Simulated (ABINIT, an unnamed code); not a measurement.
# K2S (Fm-3m): bands and cutoff in G0W0 with ABINIT, part 2 of 2

Wanted: a converged G0W0 gap of K2S (Fm-3m), or an estimate of the limit.

ABINIT 10.8.3.22 (patched build); PBE and many-body steps on it, plane waves. Known limits of the many-body steps: not at the basis limit; coarse k mesh.

So far. Step 3 (Screening, 2×2×2 mesh, 32 bands, screening to 62.6 eV): Local fields lower ε∞ by 19 %. On a Γ-centred mesh this coarse the value itself is usually too large, while a short band sum pulls it down. Step 4 (32 bands, 62.6 eV): The gap on the mesh goes from 2.40 eV to 3.62 eV, a correction of +1.22 eV.

## Step 6: 78 bands, 114.3 eV

This step: G0W0 on PBE, plane waves, norm-conserving pseudopotentials.

File run.abi:

```
acell 3*1.0 Angstrom
rprim 
  -0.000000000000 3.695500000000 3.695500000000
  3.695500000000 -0.000000000000 3.695500000000
  3.695500000000 3.695500000000 -0.000000000000
ntypat 2
znucl 19 16
natom 3
typat 1 1 2
xred 
  0.250000000000 0.250000000000 0.250000000000
  0.750000000000 0.750000000000 0.750000000000
  0.000000000000 0.000000000000 0.000000000000
pp_dirpath "pseudos"
pseudos "K.upf, S.upf"
ecut 33
ngkpt 2 2 2
nshiftk 1
shiftk 0 0 0
kptopt 1
chksymbreak 0
istwfk *1
occopt 1
irdwfk 1
optdriver 4
nband 78
gwcalctyp 0
ecutsigx 33
symsigma 1
nkptgw 2
kptgw 
  0.5000000000 0.5000000000 0.0000000000
  0.0000000000 0.0000000000 0.0000000000
bdgw 
  11 14
  10 15
ecuteps 4.2
irdscr 1
ppmodel 1
indata_prefix "in"
outdata_prefix "out"
tmpdata_prefix "tmp"
```

On the command line:

```bash
> abinit run.abi > log
```

Numbers of over 12 decimals in the logs are rounded to 6 here.

Output:

```text
.Version 10.8.3.22 of ABINIT. v10.8.2 released Aug 2026.

 Symmetries : space group Fm -3 m (#225); Bravais cF (face-center cubic)
[... echo of the input left out ...]
== DATASET  1 ==================================================================
-   mpi_nproc: 1, omp_nthreads: -1 (-1 if OMP is not activated)

--- !DatasetInfo
iteration_state: {dtset: 1, }
dimensions: {natom: 3, nkpt: 3, mband: 78, nsppol: 1, nspinor: 1, nspden: 1, mpw: 6218, }
cutoff_energies: {ecut:  33.0, pawecutdg:  -1.0, }
electrons: {nelect:   2.40000000E+01, charge:   0.00000000E+00, occopt:   1.00000000E+00, tsmear:   1.00000000E-02, }

 SIGMA: Calculation of the GW corrections

 Based on a program developped by R.W. Godby, V. Olevano, G. Onida, and L. Reining.
 Incorporated in ABINIT by V. Olevano, G.-M. Rignanese, and M. Torrent.
.Using double precision arithmetic ; gwpc =  8

[... cell and pseudopotentials left out ...]
--------------------------------------------------------------------------------

 ==== K-mesh for the wavefunctions ====
 Number of points in the irreducible wedge :     3
[... list of points left out ...]
 Together with 48 symmetry operations and time-reversal symmetry
 yields     8 points in the full Brillouin Zone.

 ==== Q-mesh for screening function ====
 Number of points in the irreducible wedge :     3
[... list of points left out ...]
 Together with 48 symmetry operations and time-reversal symmetry
 yields     8 points in the full Brillouin Zone.

 vcoul_init : cutoff-mode = AUXILIARY_FUNCTION
 q-points for optical limit:   1
     1)      0.000010    0.000020    0.000030
 setmesh: FFT mesh size selected  =    54x   54x   54
          total number of points  =       157464

 Number of electrons calculated from density =   24.0000; Expected =   24.0000
[...]
number of omega for Sigma on real axis              0
 max omega for Sigma on real axis  [eV]           0.00
 zcut for avoiding poles [eV]                     0.10

 EPSILON^-1 parameters (SCR file):
 dimension of the eps^-1 matrix on file            283
 dimension of the eps^-1 matrix used               283
 number of plane-waves for wavefunctions          6183
 number of bands                                    78
 number of q-points in IBZ                           3
 number of frequencies                               2
 number of real frequencies                          1
 number of imag frequencies                          1

 matrix elements of self-energy operator (all in [eV])

 Perturbative Calculation

--- !SelfEnergy_ee
iteration_state: {dtset: 1, }
kpoint     : [   0.500,    0.500,    0.000, ]
spin       : 1
KS_gap     :    3.516
QP_gap     :    4.869
Delta_QP_KS:    1.353
data: !SigmaeeData |
     Band     E0 <VxcDFT>   SigX SigC(E0)      Z dSigC/dE  Sig(E)    E-E0       E
       11   1.680 -12.042 -15.038   1.995   0.786  -0.271 -12.829  -0.787   0.893
       12   1.680 -12.042 -15.038   1.995   0.786  -0.271 -12.829  -0.787   0.893
       13   5.196  -5.893  -2.507  -2.716   0.846  -0.182  -5.327   0.567   5.763
[...]
--- !SelfEnergy_ee
iteration_state: {dtset: 1, }
kpoint     : [   0.000,    0.000,    0.000, ]
spin       : 1
KS_gap     :    2.597
QP_gap     :    3.940
Delta_QP_KS:    1.343
data: !SigmaeeData |
     Band     E0 <VxcDFT>   SigX SigC(E0)      Z dSigC/dE  Sig(E)    E-E0       E
[...]
14   7.147  -8.988  -4.067  -2.881   0.836  -0.196  -7.282   1.705   8.853
       15   7.147  -8.988  -4.067  -2.881   0.836  -0.196  -7.282   1.705   8.853

== END DATASET(S) ==============================================================
================================================================================

 -outvars: echo values of variables after computation  --------
           etotal      0.0000000000E+00
            nband          78
             nkpt           3
          spgroup         225
 [... the other variables as echoed above ...]

 Calculation completed.
```

Numbers from this step:

```yaml
g0w0_gap_on_the_points_computed: 3.752 eV
starting_gap_on_the_mesh: 2.395 eV
k_of_the_valence_top: 0.5, 0.5, 0
k_of_the_conduction_bottom: 0, 0, 0
z_at_the_valence_top: 0.786
z_at_the_conduction_bottom: 0.842
least_direct_g0w0_gap_on_the_computed_points: 3.940 eV
```

Against G0W0 in ABINIT (2×2×2 mesh, 32 bands, screening to 62.6 eV, Godby-Needs plasmon pole), the gap moves by +0.134 eV.

## Step 7: Screening, 2×2×2 mesh, 176 bands, screening to 176.9 eV

This step: RPA screening on PBE, plane waves, norm-conserving pseudopotentials.

run.abi, as its differences from that of step 6:

```diff
@@ -24,17 +24,8 @@
 irdwfk 1
-optdriver 4
-nband 78
-gwcalctyp 0
-ecutsigx 33
-symsigma 1
-nkptgw 2
-kptgw 
-  0.5000000000 0.5000000000 0.0000000000
-  0.0000000000 0.0000000000 0.0000000000
-bdgw 
-  11 14
-  10 15
-ecuteps 4.2
-irdscr 1
-ppmodel 1
+optdriver 3
+nband 176
+ecuteps 6.5
+inclvkb 2
+awtr 1
+symchi 1
 indata_prefix "in"
```

On the command line:

```bash
> abinit run.abi > log
```

Output:

```text
.Version 10.8.3.22 of ABINIT. v10.8.2 released Aug 2026.

 Symmetries : space group Fm -3 m (#225); Bravais cF (face-center cubic)
[... echo of the input left out ...]
== DATASET  1 ==================================================================
-   mpi_nproc: 1, omp_nthreads: -1 (-1 if OMP is not activated)

--- !DatasetInfo
iteration_state: {dtset: 1, }
dimensions: {natom: 3, nkpt: 3, mband: 176, nsppol: 1, nspinor: 1, nspden: 1, mpw: 6218, }
cutoff_energies: {ecut:  33.0, pawecutdg:  -1.0, }
[...]
--------------------------------------------------------------------------------
[... chi0 elements left out ...]
 For q-point:  0.000010 0.000020 0.000030
  dielectric constant =   3.4132
  dielectric constant without local fields =   4.1751

  Average fulfillment of the sum rule on Im[epsilon] for q-point    1 :     71.89  [%]
[... wings left out ...]
  q-point number  2        q = ( 0.500000, 0.000000, 0.000000) [r.l.u.]
--------------------------------------------------------------------------------
[... chi0 elements left out ...]
  Average fulfillment of the sum rule on Im[epsilon] for q-point    2 :     75.26  [%]

 [... 1 further q-points ...]
```

This step gave:

- ε∞ with local fields, on this mesh, along the program's q direction: 3.413
- the same without local fields: 4.175
- plasma frequency: 18.11 eV
- plane waves in the screening matrix: 537

## Step 8: 176 bands, 176.9 eV

This step: G0W0 on PBE, plane waves, norm-conserving pseudopotentials.

run.abi, as its differences from that of step 7:

```diff
@@ -24,8 +24,17 @@
 irdwfk 1
-optdriver 3
+optdriver 4
 nband 176
+gwcalctyp 0
+ecutsigx 33
+symsigma 1
+nkptgw 2
+kptgw 
+  0.5000000000 0.5000000000 0.0000000000
+  0.0000000000 0.0000000000 0.0000000000
+bdgw 
+  11 14
+  10 15
 ecuteps 6.5
-inclvkb 2
-awtr 1
-symchi 1
+irdscr 1
+ppmodel 1
 indata_prefix "in"
```

On the command line:

```bash
> abinit run.abi > log
```

Output:

```text
.Version 10.8.3.22 of ABINIT. v10.8.2 released Aug 2026.

 Symmetries : space group Fm -3 m (#225); Bravais cF (face-center cubic)
[... echo of the input left out ...]
== DATASET  1 ==================================================================
-   mpi_nproc: 1, omp_nthreads: -1 (-1 if OMP is not activated)

--- !DatasetInfo
iteration_state: {dtset: 1, }
dimensions: {natom: 3, nkpt: 3, mband: 176, nsppol: 1, nspinor: 1, nspden: 1, mpw: 6218, }
cutoff_energies: {ecut:  33.0, pawecutdg:  -1.0, }
[...]
Band     E0 <VxcDFT>   SigX SigC(E0)      Z dSigC/dE  Sig(E)    E-E0       E
[...]
14   7.147  -8.988  -4.067  -3.161   0.833  -0.200  -7.521   1.466   8.613
       15   7.147  -8.988  -4.067  -3.161   0.833  -0.200  -7.521   1.466   8.613

== END DATASET(S) ==============================================================
================================================================================

 -outvars: echo values of variables after computation  --------
           etotal      0.0000000000E+00
            nband         176
             nkpt           3
          spgroup         225
 [... the other variables as echoed above ...]

 Calculation completed.
```

This step gave:

```
G0W0 gap on the points computed              : 3.896 eV
starting gap on the mesh                     : 2.395 eV
k of the valence top                         : 0.5, 0.5, 0
k of the conduction bottom                   : 0, 0, 0
least direct G0W0 gap on the computed points : 4.086 eV
```

Against G0W0 in ABINIT (2×2×2 mesh, 78 bands, screening to 114.3 eV, Godby-Needs plasmon pole), the gap moves by +0.144 eV.

## Step 9: The runs together

```csv
run,mesh,bands,screening cutoff (eV),DFT gap (eV),gap on the mesh (eV),direct (eV),ε∞ used
"32 bands, 62.6 eV",2×2×2,32,62.6,2.395,3.618,3.822,3.38
"78 bands, 114.3 eV",2×2×2,78,114.3,2.395,3.752,3.940,3.40
"176 bands, 176.9 eV",2×2×2,176,176.9,2.395,3.896,4.086,3.41
```

## Step 10: Summary of results

| Quantity | Value |
| --- | --- |
| 32 bands, 62.6 eV | 3.618 eV |
| 78 bands, 114.3 eV | 3.752 eV |
| 176 bands, 176.9 eV | 3.896 eV |
| known limits | not at the basis limit; coarse k mesh |

What this shows: From the first rung to the last the gap moves by +0.28 eV. The steps are not yet shrinking, so no limit is drawn. In the G0W0 runs levels were corrected at 2 k points alone, so a gap called «on the mesh» is the least over those, and an edge elsewhere would be missed. The 2×2×2 mesh is coarse for this cell, which bears on the long-range parts of exchange and screening.

[Paths, hosts, dates, memory and timing lines, banners, echoed tables and standing remarks are left out of the program output.]

[Logs are printed without paths, hosts, clocks, repeated set-up lines and the standing remarks that a program may print on its own settings, such as how far it seeks lower states.]

[Runs of the session that timed out or met a known fault of the program may be left out.]

[Hosts, paths, dates, database ids (printed as entryN), source tags and the programs' standing remarks are cut or masked in the printed files.]

[G0W0 gaps are taken among the corrected bands and points alone; a level outside them can change the order at an edge.]

[Where the unnamed code stands beside ABINIT at settings called matched, ABINIT's density can come from a denser mesh and the files from another edition; pairs whose starting gaps differed by over 0.03 eV were left out, so agreement reads better than it is.]
